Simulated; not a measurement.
**SiO2 (P3_121): In_Si, q = −1**

Wanted: the geometry of In_Si at charge −1 in SiO2 (P3_121), and the states that it brings. We take a cell of 72 host atoms with 1 Si taken out and 1 In put in.

Program: an electronic-structure code. Level of theory: plane-wave PAW DFT, r2SCAN; relaxation and single points of a defect supercell at fixed charge in a uniform background. Results are calculated unless marked as measured.

### 1. Set-up

The cell holds 72 atoms: 23 Si, 48 O and 1 In. Cell: a = 9.842 Å, b = 9.842 Å, c = 10.833 Å, α = 90.0°, β = 90.0°, γ = 120.0°. It derives from SiO2 (space group P3_121). Nearest the centre at fractional (0.266, 0.266, 0.500): In10 at 0.00 Å, O9 at 1.61 Å, O14 at 1.61 Å, O16 at 1.62 Å, O4 at 1.62 Å, Si30 at 3.06 Å, Si38 at 3.06 Å, Si12 at 3.06 Å. The cell carries charge −1.

Structure file:

```xyz
72
Lattice="9.8422 0.0000 0.0000 -4.9211 8.5236 0.0000 0.0000 0.0000 10.8331" Properties=species:S:1:pos:R:3 pbc="T T T"
Si    1.3066    2.2631    0.0000
Si   -1.1539    1.9987    3.6110
Si    2.3079    0.0000    1.8055
O     0.3072    1.7610    4.2497
O     0.7818    3.6474    0.6387
O    -1.0891    3.1152    2.4442
O     1.3715    1.1466    1.1668
O     3.2424    0.6144    2.9723
O     2.7678    2.5008    4.7778
In    1.3066    2.2631    5.4165
Si   -1.1539    1.9987    9.0276
Si    2.3079    0.0000    7.2220
O     0.3072    1.7610    9.6663
O     0.7818    3.6474    6.0552
O    -1.0891    3.1152    7.8608
O     1.3715    1.1466    6.5833
O     3.2424    0.6144    8.3889
O     2.7678    2.5008   10.1944
Si   -1.1539    6.5249    0.0000
Si   -3.6145    6.2605    3.6110
Si   -0.1527    4.2618    1.8055
O    -2.1533    6.0228    4.2497
O    -1.6787    7.9092    0.6387
O    -3.5496    7.3770    2.4442
O    -1.0891    5.4084    1.1668
O     0.7818    4.8762    2.9723
O     0.3072    6.7626    4.7778
Si   -1.1539    6.5249    5.4165
Si   -3.6145    6.2605    9.0276
Si   -0.1527    4.2618    7.2220
O    -2.1533    6.0228    9.6663
O    -1.6787    7.9092    6.0552
O    -3.5496    7.3770    7.8608
O    -1.0891    5.4084    6.5833
O     0.7818    4.8762    8.3889
O     0.3072    6.7626   10.1944
Si    6.2277    2.2631    0.0000
Si    3.7672    1.9987    3.6110
Si    7.2290    0.0000    1.8055
O     5.2283    1.7610    4.2497
O     5.7029    3.6474    0.6387
O     3.8320    3.1152    2.4442
O     6.2926    1.1466    1.1668
O     8.1635    0.6144    2.9723
O     7.6889    2.5008    4.7778
Si    6.2277    2.2631    5.4165
Si    3.7672    1.9987    9.0276
Si    7.2290    0.0000    7.2220
O     5.2283    1.7610    9.6663
O     5.7029    3.6474    6.0552
O     3.8320    3.1152    7.8608
O     6.2926    1.1466    6.5833
O     8.1635    0.6144    8.3889
O     7.6889    2.5008   10.1944
Si    3.7672    6.5249    0.0000
Si    1.3066    6.2605    3.6110
Si    4.7684    4.2618    1.8055
O     2.7678    6.0228    4.2497
O     3.2424    7.9092    0.6387
O     1.3715    7.3770    2.4442
O     3.8320    5.4084    1.1668
O     5.7029    4.8762    2.9723
O     5.2283    6.7626    4.7778
Si    3.7672    6.5249    5.4165
Si    1.3066    6.2605    9.0276
Si    4.7684    4.2618    7.2220
O     2.7678    6.0228    9.6663
O     3.2424    7.9092    6.0552
O     1.3715    7.3770    7.8608
O     3.8320    5.4084    6.5833
O     5.7029    4.8762    8.3889
O     5.2283    6.7626   10.1944
```

The host's dielectric constants go in as inputs: (2.49, 2.49, 2.52) for the electrons alone, (4.64, 4.64, 4.86) with the ions, computed on the host (DFPT, PBEsol, on the r2SCAN cell), and a cell off the functional's own equilibrium shifts the ionic part.

The cell's shortest repeat is 9.8 Å.

### 2. Relaxation, r2SCAN

Each atom starts 0.05 Å or so off its site in a random direction: a symmetric start keeps its symmetry, and would miss off-centre moves and Jahn–Teller distortions. Forces are taken at one point at (¼, ¼, ¼). The cell holds 1 electron more than the neutral one, with a uniform background that keeps it neutral on the whole.

Contents of qm1.relax/input.yaml:

```yaml
crystal:
  lattice:
    - [4.92110207, 0.0, 0.0]
    - [-2.46055103, 4.2617994, 0.0]
    - [0.0, 0.0, 5.41653476]
  atoms:
    - { symbol: Si, position: [0.53102872, 0.53102872, 0.0] }
    - { symbol: Si, position: [0.0, 0.46897128, 0.66666667] }
    - { symbol: Si, position: [0.46897128, 0.0, 0.33333333] }
    - { symbol: O, position: [0.26903805, 0.413213, 0.78458424] }
    - { symbol: O, position: [0.586787, 0.85582505, 0.11791757] }
    - { symbol: O, position: [0.14417495, 0.73096195, 0.4512509] }
    - { symbol: O, position: [0.413213, 0.26903805, 0.21541576] }
    - { symbol: O, position: [0.73096195, 0.14417495, 0.5487491] }
    - { symbol: O, position: [0.85582505, 0.586787, 0.88208243] }
  supercell: [2, 2, 2]
  defects: [{ substitution: { at: 9, symbol: In } }]
total_charge: -1
basis:
  ecutwfc: 500
  xc_grid: 2
hamiltonian:
  xc: r2scan
  pseudopotentials: { kind: paw, paw: { folder: soft_1 } }
kpoints:
  mp_grid: { grid: [1, 1, 1], shift: [0.25, 0.25, 0.25] }
scf:
  occupations: { method: fixed }
  max_iter: 100
output:
  forces: true
  charged_corrections: { epsilon: [2.49, 2.49, 2.52], static_epsilon: [4.64, 4.64, 4.86] }
relax:
  f_tol: 0.02
  max_steps: 80
  random_displacement: { amplitude: 0.05, seed: 47 }
checkpoint:
  write: "../qm1.relax.run"
  compress: false
  write_wavefunctions: true
  write_every: 100000
```

Command:

```
$ dft run input.yaml --threads 4 --pin off --max-ram 15073MiB --backend cpu --events-out ev --progress --plain --runs-dir out
```

Numbers of over 12 decimals in the logs are rounded to 6 here.

The program printed:

```text
[... repeated set-up lines and file paths are left out, and long positions are rounded to six places ...]
Engine: dft, x86_64-unknown-linux-gnu
Pseudopotentials: kind: paw
Pseudopotential: Si, paw, valence charge 4, recommended cutoff 500 eV (meta_gga), soft_1/Si.paw
Pseudopotential: O, paw, valence charge 6, recommended cutoff 500 eV (meta_gga), soft_1/O.paw
Pseudopotential: In, paw, valence charge 13, recommended cutoff 500 eV (meta_gga), soft_1/In.paw
Functional definition: r2SCAN
  parameter k0 = 0.174
  parameter k1 = 0.065
  parameter a1 = 4.9479
  exchange = r2scan_x(k0 = k0, k1 = k1, a1 = a1)
  correlation = r2scan_c
Crystal: 72 atoms, lattice volume = 908.797 Å³
Basis set: ecut = 500 eV, 23025 PW (Γ), exchange–correlation on 144×144×160 points (8 copies of the dense FFT grid, shifted against one another)
Bands: 269, of which v1, the nominal top of the filled ones, is band 197 counted from 1 (196 counted from 0)
Symmetry: 1 space group operations
k-points: 1
Non-local potential: Si, projectors of the file, l = 0: 2, l = 1: 2, l = 2: 1
Non-local potential: O, projectors of the file, l = 0: 2, l = 1: 2, l = 2: 1
Non-local potential: In, projectors of the file, l = 0: 2, l = 1: 2, l = 2: 2, l = 3: 1
PAW form: soft (Blöchl's): semilocal exchange-correlation on the pseudo side does not see the compensation charge
PAW frozen core: Si, regenerated for the run's functional (the file was generated under x = pbe(κ = 0.804, μ = 0.219515), c = pbe(β = 0.066725))
PAW frozen core: O, regenerated for the run's functional (the file was generated under x = pbe(κ = 0.804, μ = 0.219515), c = pbe(β = 0.066725))
PAW frozen core: In, regenerated for the run's functional (the file was generated under x = pbe(κ = 0.804, μ = 0.219515), c = pbe(β = 0.066725))
PAW one-centre angular grid: Si, 302 points (default); XC on 160 Gauss nodes
PAW one-centre angular grid: O, 302 points (default); XC on 160 Gauss nodes
PAW one-centre angular grid: In, 590 points (default); XC on 160 Gauss nodes
Initial density: superposition of atomic densities (chi_scale 0.1, normalization cell, long waves kept (reshape's long-wave potential 0.41 eV rms))
Initial wavefunctions: pseudopotential atomic-orbital guess
Functional: x = r2scan, c = r2scan; τ floored in thin density (d = 2e-4 eV/Å³)
SCF iter   1: F=—  HF=-47702.244553 eV  |F-HF|=—  |Δ(HF+E_count)|=         —  Δρ=1.29e-1  dr2=1.47e2  dr2_τ=1.68e1  ethr=3.10e-3  ⟨swp⟩=5.0  Hψ=975  notcnv=0  defer=70
preconditioner: auto → Resta (q_TF=auto, 2.374 Å⁻¹)  ε∞=2.6  [insulator: Δε(μ)=7.499 eV  Ē_g=19.488 eV  n_scr=212 (ndim 8)  ℏωp=24.4 eV  f_vac=0.004  ε∞_Penn≈2.6]
SCF iter   2: F=—  HF=-47667.466168 eV  |F-HF|=—  |Δ(HF+E_count)|=    3.48e1  Δρ=4.41e-2  dr2=1.11e1  dr2_τ=2.76e0  ethr=3.10e-3  ⟨swp⟩=3.0  Hψ=626  notcnv=0  defer=69
SCF iter   3: F=—  HF=-47669.517225 eV  |F-HF|=—  |Δ(HF+E_count)|=    2.05e0  Δρ=2.11e-2  dr2=2.57e0  dr2_τ=1.63e-1  ethr=2.81e-3  ⟨swp⟩=3.0  Hψ=287  notcnv=0  defer=70
SCF iter   4: F=—  HF=-47669.798964 eV  |F-HF|=—  |Δ(HF+E_count)|=   2.82e-1  Δρ=3.10e-3  dr2=6.17e-2  dr2_τ=1.02e-2  ethr=6.53e-4  ⟨swp⟩=4.0  Hψ=480  notcnv=0  defer=70
SCF iter   5: F=—  HF=-47669.807237 eV  |F-HF|=—  |Δ(HF+E_count)|=   8.27e-3  Δρ=1.32e-3  dr2=1.22e-2  dr2_τ=1.49e-3  ethr=1.56e-5  ⟨swp⟩=3.0  Hψ=434  notcnv=0  defer=70
SCF iter   6: F=—  HF=-47669.809891 eV  |F-HF|=—  |Δ(HF+E_count)|=   2.65e-3  Δρ=4.14e-4  dr2=1.20e-3  dr2_τ=1.62e-4  ethr=3.09e-6  ⟨swp⟩=2.0  Hψ=357  notcnv=0  defer=70
SCF iter   7: F=—  HF=-47669.811055 eV  |F-HF|=—  |Δ(HF+E_count)|=   1.16e-3  Δρ=8.57e-5  dr2=5.99e-5  dr2_τ=6.18e-6  ethr=3.05e-7  ⟨swp⟩=2.0  Hψ=355  notcnv=0  defer=70
SCF iter   8: F=-47669.811118 eV  HF=-47669.811120 eV  |F-HF|=1.64e-6  |Δ(HF+E_count)|=   6.50e-5  Δρ=3.70e-5  dr2=9.20e-6  dr2_τ=1.06e-6  ethr=2.54e-9  ⟨swp⟩=5.0  Hψ=995  notcnv=0
SCF 1 converged in 8 iterations: F = -47669.811118 eV  dr2 = 9.20e-6
  greatest PAW one-centre occupation: 0.992 electrons in one spin orbital (limit 2), on the In atom at site 9 (counted from 0), in its partial waves of l = 2
relax step   1: F+E_penalty+E_count = -47669.81111796 eV  Δ(F+E_penalty+E_count) = +0.000e0 eV  max|allowed force component| = 2.069e1 eV/Å  Δτ_max = 0.0000 Å  (8 SCF iters, dr2 threshold 1.00e-5 eV, accepted)
[... the SCF cycles and remarks between the steps are left out from here to the last step ...]
relax step   2: F+E_penalty+E_count = -47680.27365253 eV  Δ(F+E_penalty+E_count) = -1.046e1 eV  max|allowed force component| = 5.957e0 eV/Å  Δτ_max = 0.1960 Å  (6 SCF iters, dr2 threshold 1.00e-4 eV, accepted)
relax step   3: F+E_penalty+E_count = -47683.74358377 eV  Δ(F+E_penalty+E_count) = -3.470e0 eV  max|allowed force component| = 1.324e0 eV/Å  Δτ_max = 0.1634 Å  (6 SCF iters, dr2 threshold 1.00e-4 eV, accepted)
relax step   4: F+E_penalty+E_count = -47684.59581876 eV  Δ(F+E_penalty+E_count) = -8.522e-1 eV  max|allowed force component| = 4.055e-1 eV/Å  Δτ_max = 0.2000 Å  (7 SCF iters, dr2 threshold 1.00e-4 eV, accepted)
relax step   5: F+E_penalty+E_count = -47684.75308999 eV  Δ(F+E_penalty+E_count) = -1.573e-1 eV  max|allowed force component| = 1.643e-1 eV/Å  Δτ_max = 0.0997 Å  (7 SCF iters, dr2 threshold 1.03e-5 eV, accepted)
relax step   6: F+E_penalty+E_count = -47684.76976595 eV  Δ(F+E_penalty+E_count) = -1.668e-2 eV  max|allowed force component| = 7.471e-2 eV/Å  Δτ_max = 0.0763 Å  (7 SCF iters, dr2 threshold 2.53e-6 eV, accepted)
relax step   7: F+E_penalty+E_count = -47684.77330625 eV  Δ(F+E_penalty+E_count) = -3.540e-3 eV  max|allowed force component| = 2.083e-2 eV/Å  Δτ_max = 0.0237 Å  (6 SCF iters, dr2 threshold 9.17e-7 eV, accepted)
SCF iter   1: F=—  HF=-47684.772489 eV  |F-HF|=—  |Δ(HF+E_count)|=         —  Δρ=2.57e-4  dr2=4.01e-4  dr2_τ=4.55e-3  ethr=8.39e-7  ⟨swp⟩=5.0  Hψ=538  notcnv=0  defer=70
SCF iter   2: F=—  HF=-47684.772700 eV  |F-HF|=—  |Δ(HF+E_count)|=   2.11e-4  Δρ=1.37e-4  dr2=1.24e-4  dr2_τ=6.17e-6  ethr=1.02e-7  ⟨swp⟩=2.0  Hψ=445  notcnv=0  defer=70
SCF iter   3: F=—  HF=-47684.772669 eV  |F-HF|=—  |Δ(HF+E_count)|=   3.09e-5  Δρ=5.09e-5  dr2=1.35e-5  dr2_τ=3.21e-6  ethr=3.15e-8  ⟨swp⟩=2.0  Hψ=368  notcnv=0  defer=66
SCF iter   4: F=—  HF=-47684.773423 eV  |F-HF|=—  |Δ(HF+E_count)|=   7.53e-4  Δρ=1.78e-5  dr2=1.39e-6  dr2_τ=2.49e-7  ethr=3.41e-9  ⟨swp⟩=2.0  Hψ=356  notcnv=0  defer=66
SCF iter   5: F=—  HF=-47684.773423 eV  |F-HF|=—  |Δ(HF+E_count)|=   5.18e-7  Δρ=6.06e-6  dr2=1.86e-7  dr2_τ=2.14e-8  ethr=3.52e-10  ⟨swp⟩=2.0  Hψ=356  notcnv=0  defer=66
SCF iter   6: F=-47684.773423 eV  HF=-47684.773423 eV  |F-HF|=3.35e-9  |Δ(HF+E_count)|=   1.30e-7  Δρ=2.63e-6  dr2=4.05e-8  dr2_τ=3.82e-9  ethr=2.54e-11  ⟨swp⟩=4.0  Hψ=818  notcnv=0
SCF 8 converged in 6 iterations: F = -47684.773423 eV  dr2 = 4.05e-8
relax step   8: F+E_penalty+E_count = -47684.77342319 eV  Δ(F+E_penalty+E_count) = -1.169e-4 eV  max|allowed force component| = 5.314e-3 eV/Å  Δτ_max = 0.0035 Å  (6 SCF iters, accepted)
NSCF: frozen V_eff on 1 k-points
the band table was solved once a step of the walk had ended and its energy, with any forces and stress, was formed, with the checks that follow a solve (1469 applications of the Hamiltonian). They found nothing against the state; [...]
iter 1 solved again at ethr=1.03e-11 eV; its pass at ethr=3.10e-3 eV (dr2=4.04e-8 eV) is discarded
SCF iter   1: F=—  HF=-47684.773423 eV  |F-HF|=—  |Δ(HF+E_count)|=         —  Δρ=2.63e-6  dr2=4.05e-8  dr2_τ=3.82e-9  ethr=1.03e-11  ⟨swp⟩=1.0  Hψ=749  notcnv=0
SCF iter   2: F=-47684.773423 eV  HF=-47684.773423 eV  |F-HF|=6.82e-9  |Δ(HF+E_count)|=   2.73e-9  Δρ=1.08e-6  dr2=7.90e-9  dr2_τ=9.22e-10  ethr=1.03e-11  ⟨swp⟩=4.0  Hψ=733  notcnv=0
SCF 9 converged in 2 iterations: F = -47684.773423 eV  dr2 = 7.90e-9
NSCF: frozen V_eff on 1 k-points
the band table was solved once a step of the walk had ended and its energy, with any forces and stress, was formed, with the checks that follow a solve (940 applications of the Hamiltonian). They found nothing against the state; [...]
SCF converged after 2 iterations
Free energy (F): -47684.773423 eV
Harris-Foulkes:  -47684.773423 eV  (|F-HF|=6.82e-9)
Internal energy: -47684.773423 eV  (E = F + TS)
E sigma→0 (E₀):  -47684.773423 eV
Fermi energy:    2.716056 eV
--- Per-component energies (eV) ---
  E_band       = -1921.257278
  E_kinetic    = 9587.597284
  E_local      = -24537.355301  (includes V_loc(G=0)·N_el)
  E_nonlocal   = 3304.740969
  E_hartree    = 9084.432108
  E_xc         = -4807.641291
  E_vxc        = -6275.901189  (∫ρ·V_xc dr)
  E_paw        = -24126.561180  (= ΣΔE_a)
  E_vpaw       = -2562.380474  (= ΣTr[D̂ρ^β])
  E_aug_tail   = 0.013625  (compensation charges beyond the density's cutoff)
  E_vtau       = 393.163542  (kinetic-family band-sum trace: ∫τ·v_τ [+ j·A + Jᵃ·Aᵃ] dr)
  E_ewald      = -16187.674050
  E_core_change = -2.325586  (= ΣΔE_core)
  E_smearing   = -0.000000  (= −TS)
  E_closure    = -0.000000  (closes the sum)
  E_deformation_potential = -12.031472  (in the stress; not in F)
  Σ components = -47684.773423   (vs F -47684.773423, Δ=0.00e0)
--- Forces (eV/Å), atoms counted from 1 ---
  atom   1  Si    -0.00027212    -0.00046662    -0.00052087
  atom   2  Si    -0.00108884    -0.00006024    -0.00075306
  [... 1 atom left out ...]
  atom   4  O     -0.00074492    -0.00104825    -0.00186476
  [... 4 atoms left out ...]
  atom   9  O     -0.00349116    -0.00066800     0.00147614
  atom  10  In     0.00373396     0.00533231     0.00017212
  [... 1 atom left out ...]
  atom  12  Si     0.00091260    -0.00130904     0.00125346
  [... 1 atom left out ...]
  atom  14  O      0.00127394    -0.00312271    -0.00132121
  [... 1 atom left out ...]
  atom  16  O     -0.00065351    -0.00106010     0.00171385
  [... 13 atoms left out ...]
  atom  30  Si    -0.00040868     0.00121089     0.00185332
  [... 1 atom left out ...]
  atom  32  O     -0.00064758     0.00024843     0.00003490
  [... 5 atoms left out ...]
  atom  38  Si     0.00092921    -0.00012609    -0.00183643
  [... 34 atoms left out ...]
  max |Σ_I F_I| component: 1.90e-3 eV/Å
--- Charged-cell corrections in eV (Makov–Payne, q = -1.000 e, ε = [4.640, 4.640, 4.860]) ---
  F (periodic)     = -47684.773423  (uncorrected; the corrections below are reported, never added to it)
  E_corr1          = +0.447975  (monopole, q²α_M/2ε̄L, of the cell on which ε is isotropic)
  F Makov-Payne    = -47684.325449  (F + E_corr1; no measured alignment; for a localised charge, not one spread in a band: unchecked)
  no potential alignment in this run, which stands beside a crystal: run the host's input off dft write-host-input, and read the two finished runs by dft place-levels (neither reads a slab, a wire or a sheet, whose cell leaves a vacuum)
--- Band table (eV) ---
  k-point 0: bands = ["-18.0816", "-17.9208", "-17.8864", "-17.8502", [... 261 left out ...] "15.0077", "15.0361", "15.1339", "15.1856"]
--- Relaxed structure (8 steps of the walk, 8 accepted, 0 SCFs on fresh bases) ---
  F+E_penalty+E_count = -47684.77342319 eV   max|allowed force component| = 5.314e-3 eV/Å
  atoms:
    - { symbol: Si, position: [0.272372, 0.273158, 0.000375] }
    - { symbol: Si, position: [0.001804, 0.225022, 0.323497] }
    [... 1 atom left out ...]
    - { symbol: O, position: [0.137776, 0.190473, 0.356599] }
    [... 4 atoms left out ...]
    - { symbol: O, position: [0.489981, 0.313115, 0.446281] }
    - { symbol: In, position: [0.284165, 0.285031, 0.500356] }
    [... 1 atom left out ...]
    - { symbol: Si, position: [0.224235, 0.002679, 0.677236] }
    [... 1 atom left out ...]
    - { symbol: O, position: [0.312238, 0.490835, 0.554439] }
    [... 1 atom left out ...]
    - { symbol: O, position: [0.189709, 0.138666, 0.644143] }
    [... 13 atoms left out ...]
    - { symbol: Si, position: [0.233455, 0.523344, 0.669021] }
    [... 1 atom left out ...]
    - { symbol: O, position: [0.284499, 0.945684, 0.557402] }
    [... 5 atoms left out ...]
    - { symbol: Si, position: [0.522485, 0.234282, 0.331730] }
    [... 34 atoms left out ...]
```

Run time: 2.2 min. Hardware: 4 threads of Intel Xeon Platinum 8375C at 2.90GHz (Ice Lake), shared host; peak memory 2.2 GiB; 8.1 min of CPU time.

The steps of the relaxation:

```
step  energy less that of the first step (eV)  largest force component (eV/Å)
   1                                   0.0000                         20.6890
   2                                 -10.4625                          5.9571
   3                                 -13.9325                          1.3238
   4                                 -14.7847                          0.4055
   5                                 -14.9420                          0.1643
   6                                 -14.9586                          0.0747
   7                                 -14.9622                          0.0208
   8                                 -14.9623                          0.0053
```

The atoms that moved most (Å, from the sites as typed, ahead of the random displacement, the mean shift of all atoms taken out):

```
atom      dx      dy      dz  length
 O14  -0.120   0.530  -0.053   0.546
  O9   0.518   0.161   0.053   0.545
  O4   0.116  -0.144  -0.391   0.432
 O16  -0.183   0.029   0.391   0.432
 O34  -0.198   0.230   0.183   0.355
 O40   0.298  -0.056  -0.183   0.354
 O42   0.161  -0.118  -0.132   0.239
 O35  -0.182   0.081   0.131   0.238
```

The largest force component ends at 0.0053 eV/Å, within the tolerance of 0.02 eV/Å. The energy fell by 14.96 eV, counted from the randomly displaced start.

Neighbours of In10 at the end:

```
atom  distance (Å)
 O14         1.991
  O9         1.991
  O4         2.007
 O16         2.007
 Si2         3.178
Si12         3.179
Si30         3.203
Si38         3.203
```

(Part 1 of 2 ends here.)

[Logs are printed without paths, hosts, clocks, repeated set-up lines and the standing remarks that a program may print on its own settings, such as how far it seeks lower states.]

[Hosts, paths, dates, database ids (printed as entryN), source tags and the programs' standing remarks are cut or masked in the printed files.]

[A defect's name tells the site on which it was built; relaxed atoms can leave that site.]

[For some hosts the program warned that the k-mesh of the response run may be too coarse for force constants and the static dielectric constant; such warnings are not shown here.]
